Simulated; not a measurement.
# TaC: convergence and level of theory in optics

How far do the settings move the optical read-outs of TaC? The cell comes from an older database entry, whose edges can differ from later determinations, mostly by under a per cent.

Calculated with an electronic-structure code; DFT, PBE, plane-wave PAW, default files, scalar-relativistic, independent-particle optical response without local fields.

The database entry behind the starting cell differs from later determinations by our own check (0.1 to 0.3 % short, probably kX units), so it need not match the best structure at ambient conditions.

**1. The structure**

The structure is cubic, space group Fm-3m (No. 225). The conventional cell has a = 4.446 Å, b = 4.446 Å, c = 4.446 Å, α = 90.00°, β = 90.00°, γ = 90.00°. Ta has 6 C at 2.22 Å nearest. Nearest to C lie 6 Ta at 2.22 Å. Farther neighbours are not listed.

**2. Spectrum**

With the density converged, the vertical transitions are summed over the zone.

input.yaml reads:

```yaml
crystal:
  lattice:
    - [0.0, 2.223, 2.223]
    - [2.223, 0.0, 2.223]
    - [2.223, 2.223, 0.0]
  atoms:
    - { symbol: Ta, position: [0.0, 0.0, 0.0] }
    - { symbol: C, position: [0.5, 0.5, 0.5] }
kpoints:
  mp_grid: { grid: [11, 11, 11] }
scf:
  occupations: { method: fermi_dirac, width: 0.1 }
hamiltonian:
  xc: pbe
  pseudopotentials: { kind: paw }
output:
  optics:
    e_range: [0, 20]
    de: 0.05
    sigma: 0.1
    drude_damping: 0.2
    nscf_kmesh: { grid: [15, 15, 15] }
    bands: auto
```

Command:

```bash
dft run input.yaml --threads 2 --pin off --max-ram 5120MiB --backend cpu --events-out ev --progress --plain --runs-dir out
```

Numbers of over 12 decimals in the logs are rounded to 6 here.

Output:

```text
[...]
Crystal: 2 atoms, lattice volume = 21.971 Å³
Basis set: ecut = 420 eV, 411 PW (Γ)
Bands: 13, of which v1, the nominal top of the filled ones, is band 9 counted from 1 (8 counted from 0)
[...]
Space group: Fm-3m (ITA 225), of the structure as read, at distance tolerance 2.8e-5 Å
k-points: 56 of 1331
[...]
SCF 1 converged in 8 iterations: F = -10184.386447 eV  dr2 = 8.03e-13
[...]
SCF converged after 8 iterations
Free energy (F): -10184.386447 eV
[...]
Fermi energy:    20.211594 eV
[...]
(head of the table of spectra)
# intraband_term = drude
# n_periodic_directions = 3
# eps1_interband_at_0(xx yy zz xy xz yz) = 43.328726 43.328726 43.328726 -0.000000 -0.000000 -0.000000
# eps1_interband_at_0_completed(xx yy zz) = 43.334967 43.334967 43.334967
# k_sum = mesh_cells
# eps2_relative_error = 0.0044
# drude_weight_relative_error = 0.0034
# eps1_interband_at_0_relative_error = 0.0037
# f_sum_interband_n_eff(xx yy zz) = 15.432626 15.432626 15.432626
# f_sum_interband_n_eff_momentum_only(xx yy zz) = 12.640993 12.640993 12.640993
# fermi_ev = 20.163210
# fermi_mp_grid = 15 15 15
# fermi_mp_shift = 0 0 0
# occupation_method = fermi_dirac
# smearing_width_ev = 1e-1
# drude_damping_ev = 2e-1
# drude_plasma_energy_squared_ev2(xx yy zz xy xz yz) = 68.671446 68.671446 68.671446 -0.000000 -0.000000 0.000000
# drude_plasma_energy_ev(xx yy zz) = 8.286824 8.286824 8.286824
# f_sum_intraband_n_eff(xx yy zz) = 1.094233 1.094233 1.094233
# f_sum_n_eff(xx yy zz) = 16.526859 16.526859 16.526859 of n_electrons = 17.000000
```

The job ended after 18 s (2 threads of Arm Neoverse V2, shared host; peak memory 0.77 GiB; 34 s of CPU time).

This step gave:

| Item | Value |
| --- | --- |
| main peak of the optical conductivity above 1 eV, first axis | 8.855 eV |
| Drude plasma energy, first axis | 8.287 eV |
| bands summed | 41 |
| spectra valid up to | 56.0356 eV |
| program's estimate of the k-sum error in Im epsilon | 0.44 % |
| electrons in the f-sum | 16.53 |

The Im ε, any direction has structure finer than the step of the table below, so its rows give means over 0.5 eV, whole bins alone (the curve runs from 0.3 to 20 eV). Peaks (eV: height): 4.75: 18.7, 8.85: 12.5, 11.70: 6.72.

The Im ε, any direction by photon energy; means over each step:

| photon energy (eV) | Im ε, any direction |
| --- | --- |
| 1.0 | 25.6 |
| 1.5 | 14.3 |
| 2.0 | 10.3 |
| 2.5 | 6.71 |
| 3.0 | 6.45 |
| 3.5 | 7.20 |
| 4.0 | 9.52 |
| 4.5 | 16.4 |
| 5.0 | 16.2 |
| 5.5 | 12.2 |
| 6.0 | 10.4 |
| 6.5 | 9.18 |
| 7.0 | 10.2 |
| 7.5 | 8.17 |
| 8.0 | 6.46 |
| 8.5 | 7.25 |
| 9.0 | 9.12 |
| 9.5 | 4.23 |
| 10.0 | 5.49 |
| 10.5 | 4.97 |
| 11.0 | 3.77 |
| 11.5 | 5.09 |
| 12.0 | 5.50 |
| 12.5 | 4.56 |
| 13.0 | 3.30 |
| 13.5 | 2.75 |
| 14.0 | 2.06 |
| 14.5 | 2.11 |
| 15.0 | 1.99 |
| 15.5 | 1.34 |
| 16.0 | 0.935 |
| 16.5 | 0.875 |
| 17.0 | 0.907 |
| 17.5 | 1.03 |
| 18.0 | 1.33 |
| 18.5 | 1.39 |
| 19.0 | 1.08 |
| 19.5 | 0.989 |

**3. Bands of the ground state alone**

Transitions reach only as high as the empty bands summed, and the bands left out also lower the static response.

Edit input.yaml of step 2 so:

```diff
@@ -12,2 +12,3 @@
   occupations: { method: fermi_dirac, width: 0.1 }
+  n_extra_bands: 10
 hamiltonian:
@@ -22,2 +23,2 @@
     nscf_kmesh: { grid: [15, 15, 15] }
-    bands: auto
+    bands: scf
```

Output:

```text
[...]
Crystal: 2 atoms, lattice volume = 21.971 Å³
Basis set: ecut = 420 eV, 411 PW (Γ)
Bands: 19, of which v1, the nominal top of the filled ones, is band 9 counted from 1 (8 counted from 0)
[...]
k-points: 56 of 1331
[...]
SCF 1 converged in 8 iterations: F = -10184.386447 eV  dr2 = 1.99e-13
[...]
SCF converged after 8 iterations
Free energy (F): -10184.386447 eV
[...]
Fermi energy:    20.211594 eV
[...]
(head of the table of spectra)
# intraband_term = drude
# n_periodic_directions = 3
[...]
# k_sum = mesh_cells
# eps2_relative_error = 0.0047
# drude_weight_relative_error = 0.0038
# eps1_interband_at_0_relative_error = 0.0037
# f_sum_interband_n_eff(xx yy zz) = 13.546503 13.546503 13.546503
# f_sum_interband_n_eff_momentum_only(xx yy zz) = 11.544286 11.544286 11.544286
# fermi_ev = 20.163307
# fermi_mp_grid = 15 15 15
# fermi_mp_shift = 0 0 0
# occupation_method = fermi_dirac
# smearing_width_ev = 1e-1
# drude_damping_ev = 2e-1
[...]
# drude_plasma_energy_ev(xx yy zz) = 8.286422 8.286422 8.286422
# f_sum_intraband_n_eff(xx yy zz) = 1.094127 1.094127 1.094127
# f_sum_n_eff(xx yy zz) = 14.640630 14.640630 14.640630 of n_electrons = 17.000000
# n_bands = 19
```

Wall time 8.6 s (2 threads); peak memory 0.71 GiB; 16 s of CPU time.

Numbers from this step:

| Property | Result |
| --- | --- |
| main peak of the optical conductivity above 1 eV, first axis | 8.856 eV |
| Drude plasma energy, first axis | 8.286 eV |
| bands summed | 19 |
| spectra valid up to | 19.78 eV |
| program's estimate of the k-sum error in Im epsilon | 0.47 % |
| electrons in the f-sum | 14.64 |

The runs together. Table of Im ε by photon energy; read off at these points:

| photon energy (eV) | base run | bands of the ground state alone |
| --- | --- | --- |
| 1.0 | 23.5 | 23.5 |
| 2.0 | 10.7 | 10.7 |
| 3.0 | 6.42 | 6.42 |
| 4.0 | 9.34 | 9.34 |
| 4.8 | 18.7 | 18.7 |
| 5.0 | 16.0 | 16.0 |
| 6.0 | 10.4 | 10.4 |
| 7.0 | 10.4 | 10.4 |
| 8.0 | 6.37 | 6.37 |
| 8.8 | 12.0 | 12.0 |
| 9.0 | 9.47 | 9.47 |
| 10.0 | 5.93 | 5.93 |
| 11.0 | 3.70 | 3.70 |
| 11.7 | 6.72 | 6.72 |
| 12.0 | 5.44 | 5.44 |
| 13.0 | 3.29 | 3.29 |
| 14.0 | 1.93 | 1.93 |
| 15.0 | 2.05 | 2.05 |
| 16.0 | 0.912 | 0.912 |
| 17.0 | 0.900 | 0.900 |
| 18.0 | 1.43 | 1.43 |
| 19.0 | 1.07 | 1.07 |
| 20.0 | 0.865 | - |

The conductivity's main peak above 1 eV stays at 8.86 eV and the Drude plasma energy along the first axis stays at 8.29 eV, in 49 % of the base run's time.

**4. Bands for a narrow window**

The geometry of step 2 again, with the band count changed.

Edit input.yaml of step 3 so:

```diff
@@ -12,3 +12,2 @@
   occupations: { method: fermi_dirac, width: 0.1 }
-  n_extra_bands: 10
 hamiltonian:
@@ -23,2 +22,2 @@
     nscf_kmesh: { grid: [15, 15, 15] }
-    bands: scf
+    bands: { spectra_wanted_up_to: 10 }
```

Output:

```text
[...]
Crystal: 2 atoms, lattice volume = 21.971 Å³
Basis set: ecut = 420 eV, 411 PW (Γ)
Bands: 13, of which v1, the nominal top of the filled ones, is band 9 counted from 1 (8 counted from 0)
[...]
k-points: 56 of 1331
[...]
SCF 1 converged in 8 iterations: F = -10184.386447 eV  dr2 = 8.03e-13
[...]
SCF converged after 8 iterations
Free energy (F): -10184.386447 eV
[...]
Fermi energy:    20.211594 eV
[...]
(head of the table of spectra)
# intraband_term = drude
# n_periodic_directions = 3
[...]
# eps1_interband_at_0_completed(xx yy zz) = 43.345169 43.345169 43.345169
# k_sum = mesh_cells
# eps2_relative_error = 0.0046
# drude_weight_relative_error = 0.0037
# eps1_interband_at_0_relative_error = 0.0037
# f_sum_interband_n_eff(xx yy zz) = 13.546502 13.546502 13.546502
# f_sum_interband_n_eff_momentum_only(xx yy zz) = 11.544040 11.544040 11.544040
# fermi_ev = 20.163283
# fermi_mp_grid = 15 15 15
# fermi_mp_shift = 0 0 0
# occupation_method = fermi_dirac
# smearing_width_ev = 1e-1
# drude_damping_ev = 2e-1
[...]
# drude_plasma_energy_ev(xx yy zz) = 8.286301 8.286301 8.286301
# f_sum_intraband_n_eff(xx yy zz) = 1.094095 1.094095 1.094095
# f_sum_n_eff(xx yy zz) = 14.640597 14.640597 14.640597 of n_electrons = 17.000000
```

It took 12 s on 2 threads; peak memory 0.72 GiB; 22 s of CPU time.

This step gave:

```
main peak of the optical conductivity above 1 eV, first axis : 8.855 eV
program's estimate of the k-sum error in Im epsilon          : 0.46 %
```

The runs together. Table of Im ε by photon energy; read off at these points:

| photon energy (eV) | base run | bands for a narrow window |
| --- | --- | --- |
| 0.50 | 114 | 114 |
| 1.00 | 23.5 | 23.5 |
| 1.50 | 13.8 | 13.8 |
| 2.00 | 10.7 | 10.7 |
| 2.50 | 6.56 | 6.56 |
| 3.00 | 6.42 | 6.42 |
| 3.50 | 7.14 | 7.14 |
| 4.00 | 9.34 | 9.34 |
| 4.50 | 17.6 | 17.6 |
| 4.75 | 18.7 | 18.7 |
| 5.00 | 16.0 | 16.0 |
| 5.50 | 12.2 | 12.2 |
| 6.00 | 10.4 | 10.4 |
| 6.50 | 9.13 | 9.13 |
| 7.00 | 10.4 | 10.4 |
| 7.10 | 10.9 | 10.9 |
| 7.50 | 7.98 | 7.98 |
| 8.00 | 6.37 | 6.37 |
| 8.50 | 6.58 | 6.58 |
| 8.85 | 12.5 | 12.5 |
| 9.00 | 9.47 | 9.47 |
| 9.50 | 4.19 | 4.19 |
| 10.00 | 5.93 | 5.93 |
| 10.50 | 4.93 | 4.93 |
| 11.00 | 3.70 | 3.70 |
| 11.50 | 4.91 | 4.91 |
| 11.70 | 6.72 | 6.72 |
| 12.00 | 5.44 | 5.44 |
| 12.50 | 4.58 | 4.58 |
| 13.00 | 3.29 | 3.29 |
| 13.50 | 2.78 | 2.78 |
| 14.00 | 1.93 | - |
| 14.50 | 2.11 | - |
| 15.00 | 2.05 | - |
| 15.50 | 1.31 | - |
| 16.00 | 0.912 | - |
| 16.50 | 0.880 | - |
| 17.00 | 0.900 | - |
| 17.50 | 1.02 | - |
| 18.00 | 1.43 | - |
| 18.50 | 1.42 | - |
| 19.00 | 1.07 | - |
| 19.50 | 1.02 | - |
| 20.00 | 0.865 | - |

The conductivity's main peak above 1 eV stays at 8.86 eV and the Drude plasma energy along the first axis stays at 8.29 eV, in 66 % of the base run's time.

**5. Functional RPBE**

Another local or semilocal functional on the same cell shows how much of the result is the choice of functional.

This step: DFT, RPBE, plane-wave PAW, default files, scalar-relativistic, independent-particle optical response without local fields.

Edit input.yaml of step 4 so:

```diff
@@ -13,3 +13,3 @@
 hamiltonian:
-  xc: pbe
+  xc: rpbe
   pseudopotentials: { kind: paw }
@@ -22,2 +22,2 @@
     nscf_kmesh: { grid: [15, 15, 15] }
-    bands: { spectra_wanted_up_to: 10 }
+    bands: auto
```

Output:

```text
[...]
Crystal: 2 atoms, lattice volume = 21.971 Å³
Basis set: ecut = 420 eV, 411 PW (Γ)
Bands: 13, of which v1, the nominal top of the filled ones, is band 9 counted from 1 (8 counted from 0)
[...]
k-points: 56 of 1331
[...]
SCF 1 converged in 7 iterations: F = -10198.154350 eV  dr2 = 6.06e-12
[...]
SCF converged after 7 iterations
Free energy (F): -10198.154350 eV
[...]
Fermi energy:    20.323921 eV
[...]
(head of the table of spectra)
# intraband_term = drude
# n_periodic_directions = 3
[...]
# eps1_interband_at_0_completed(xx yy zz) = 43.262125 43.262125 43.262125
# k_sum = mesh_cells
# eps2_relative_error = 0.0044
# drude_weight_relative_error = 0.0037
# eps1_interband_at_0_relative_error = 0.0037
# f_sum_interband_n_eff(xx yy zz) = 15.428187 15.428187 15.428187
# f_sum_interband_n_eff_momentum_only(xx yy zz) = 12.635791 12.635791 12.635791
# fermi_ev = 20.275538
# fermi_mp_grid = 15 15 15
# fermi_mp_shift = 0 0 0
# occupation_method = fermi_dirac
# smearing_width_ev = 1e-1
# drude_damping_ev = 2e-1
[...]
# drude_plasma_energy_ev(xx yy zz) = 8.303021 8.303021 8.303021
# f_sum_intraband_n_eff(xx yy zz) = 1.098515 1.098515 1.098515
# f_sum_n_eff(xx yy zz) = 16.526702 16.526702 16.526702 of n_electrons = 17.000000
```

Wall time 18 s (2 threads); peak memory 0.77 GiB; 35 s of CPU time.

This step gave:

| Property | Result |
| --- | --- |
| main peak of the optical conductivity above 1 eV, first axis | 8.889 eV |
| Drude plasma energy, first axis | 8.303 eV |
| bands summed | 41 |
| spectra valid up to | 56.0040 eV |
| program's estimate of the k-sum error in Im epsilon | 0.44 % |
| electrons in the f-sum | 16.53 |

The Im ε has structure finer than the step of the table below, so its rows give means over 1 eV, whole bins alone (the curve runs from 0.3 to 20 eV). Peaks (eV: height): base run 4.8: 18.7, 8.8: 12.5, 11.7: 6.72; functional RPBE 4.8: 18.7, 8.9: 12.3, 11.7: 6.65.

The runs together. The Im ε by photon energy; means over each step:

| photon energy (eV) | base run | functional RPBE |
| --- | --- | --- |
| 1 | 34.9 | 35.0 |
| 2 | 10.1 | 10.0 |
| 3 | 6.55 | 6.52 |
| 4 | 10.3 | 10.1 |
| 5 | 15.9 | 15.8 |
| 6 | 10.4 | 10.4 |
| 7 | 9.70 | 9.70 |
| 8 | 6.64 | 6.67 |
| 9 | 7.61 | 7.64 |
| 10 | 5.10 | 5.06 |
| 11 | 4.08 | 4.11 |
| 12 | 5.53 | 5.53 |
| 13 | 3.43 | 3.44 |
| 14 | 2.19 | 2.16 |
| 15 | 1.89 | 1.93 |
| 16 | 0.985 | 0.999 |
| 17 | 0.920 | 0.913 |
| 18 | 1.27 | 1.29 |
| 19 | 1.13 | 1.13 |

The conductivity's main peak above 1 eV goes from 8.86 to 8.89 eV and the Drude plasma energy along the first axis hardly moves (8.287 to 8.303 eV), at about the same cost.

**6. Electronic temperature**

The geometry of step 2 again, with the smearing width changed.

This step: DFT, PBE, plane-wave PAW, default files, scalar-relativistic, independent-particle optical response without local fields.

Edit input.yaml of step 5 so:

```diff
@@ -11,5 +11,5 @@
 scf:
-  occupations: { method: fermi_dirac, width: 0.1 }
+  occupations: { method: fermi_dirac, width: 0.05 }
 hamiltonian:
-  xc: rpbe
+  xc: pbe
   pseudopotentials: { kind: paw }
```

Narrower smearing comes nearer the zero-temperature value but asks more of the mesh.

Output:

```text
[...]
Crystal: 2 atoms, lattice volume = 21.971 Å³
Basis set: ecut = 420 eV, 411 PW (Γ)
Bands: 13, of which v1, the nominal top of the filled ones, is band 9 counted from 1 (8 counted from 0)
[...]
k-points: 56 of 1331
[...]
SCF 1 converged in 8 iterations: F = -10184.378142 eV  dr2 = 1.46e-12
[...]
SCF converged after 8 iterations
Free energy (F): -10184.378142 eV
[...]
Fermi energy:    20.256242 eV
[...]
(head of the table of spectra)
# intraband_term = drude
# n_periodic_directions = 3
[...]
# eps1_interband_at_0_completed(xx yy zz) = 42.827297 42.827297 42.827297
# k_sum = mesh_cells
# eps2_relative_error = 0.0018
# drude_weight_relative_error = 0.0107
# eps1_interband_at_0_relative_error = 0.0037
# f_sum_interband_n_eff(xx yy zz) = 15.428948 15.428948 15.428948
# f_sum_interband_n_eff_momentum_only(xx yy zz) = 12.642650 12.642650 12.642650
# fermi_ev = 20.165682
# fermi_mp_grid = 15 15 15
# fermi_mp_shift = 0 0 0
# occupation_method = fermi_dirac
# smearing_width_ev = 5e-2
# drude_damping_ev = 2e-1
[...]
# drude_plasma_energy_ev(xx yy zz) = 8.294272 8.294272 8.294272
# f_sum_intraband_n_eff(xx yy zz) = 1.096201 1.096201 1.096201
# f_sum_n_eff(xx yy zz) = 16.525150 16.525150 16.525150 of n_electrons = 17.000000
```

The job ended after 35 s (2 threads; peak memory 0.77 GiB; 68 s of CPU time).

Numbers from this step:

| Property | Result |
| --- | --- |
| main peak of the optical conductivity above 1 eV, first axis | 8.856 eV |
| Drude plasma energy, first axis | 8.294 eV |
| spectra valid up to | 56.0961 eV |
| program's estimate of the k-sum error in Im epsilon | 0.18 % |

The Fermi-Dirac width of 0.05 eV acts as an electron temperature of 580 K in the carriers' term.

(Continued in part 2 of 2.)

[Logs are printed without paths, hosts, clocks, repeated set-up lines and the standing remarks that a program may print on its own settings, such as how far it seeks lower states.]

[Hosts, paths, dates, database ids (printed as entryN), source tags and the programs' standing remarks are cut or masked in the printed files.]
